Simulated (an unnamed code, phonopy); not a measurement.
# SiC (Moissanite): gap against volume, fitted and tested on a withheld row

System: SiC (Moissanite), 2 Si and 2 C in the cell, space group P6_3mc. From the study “SiC (Moissanite, P6_3mc): phonons against volume”.

Method: DFT LDA, scalar-relativistic, plane waves, PAW; PAW set soft_1 (unnamed code). Settings shared by all rows: cutoff 420 eV.

Results; the value marked ? is withheld:

```csv
volume (Å³/atom),gap (eV)
9.8407,2.077
9.9929,?
10.145,2.132
10.297,2.157
10.449,2.183
10.652,2.216
```

Q: Choose a law, fit it, and give the withheld gap (volume = 9.9929 Å³/atom).

**Law.** While the same band edges bound the gap, it moves smoothly with the deformation; a parabola in u = ln(V/10.297) holds the slope and its change. In symbols, E_g = c0 + c1 u + c2 u², with gap in eV.

**Fit.** Least squares on 5 rows gives c0 = 2.15755, c1 = 1.7446 and c2 = -0.66456.

```csv
volume (Å³/atom),u,computed,fit,computed − fit
9.8407,-0.045326,2.077,2.0771,-0.0001
10.145,-0.014872,2.132,2.1315,0.0005
10.297,0,2.157,2.1576,-0.0006
10.449,0.014654,2.183,2.1830,0.0000
10.652,0.033895,2.216,2.2159,0.0001
```

The slope at u = 0 is 1.74 eV per unit of ln V, the volume deformation potential of the gap.

**Prediction.** At volume = 9.9929 Å³/atom, u = -0.029978, so the law predicts 2.1047 eV. The computed value is 2.104 eV, within one unit of its last digit of the prediction. The row lies between fitted rows, so this is an interpolation. The miss is of the size of the rounding of the printed values.

Wall times in the study that this comes from, which may hold more runs than are used here (unnamed code, LDA, SiC, 4 atoms, cutoff 420 eV), all on 1 × NVIDIA GB200 (shared by up to 2 runs) with 18 threads of Arm Neoverse V2, shared host:

| run | k-mesh | q-mesh | runs | wall time |
| --- | --- | --- | --- | --- |
| SCF | 6×6×4 | – | 1 | 0.71 s |
| cell relaxation | 9×9×4 | – | 1 | 2 s |
| cell relaxation | 12×12×6 | – | 7 | 1.7 to 2.6 s each |
| DFPT phonons | 12×12×6 | 3×3×2 | 6 | 7.2 to 7.8 s each |

[Logs are printed without paths, hosts, clocks, repeated set-up lines and the standing remarks that a program may print on its own settings, such as how far it seeks lower states.]

[Hosts, paths, dates, database ids (printed as entryN), source tags and the programs' standing remarks are cut or masked in the printed files.]

[A step with changed settings may run another functional than the one named; its input shows which.]
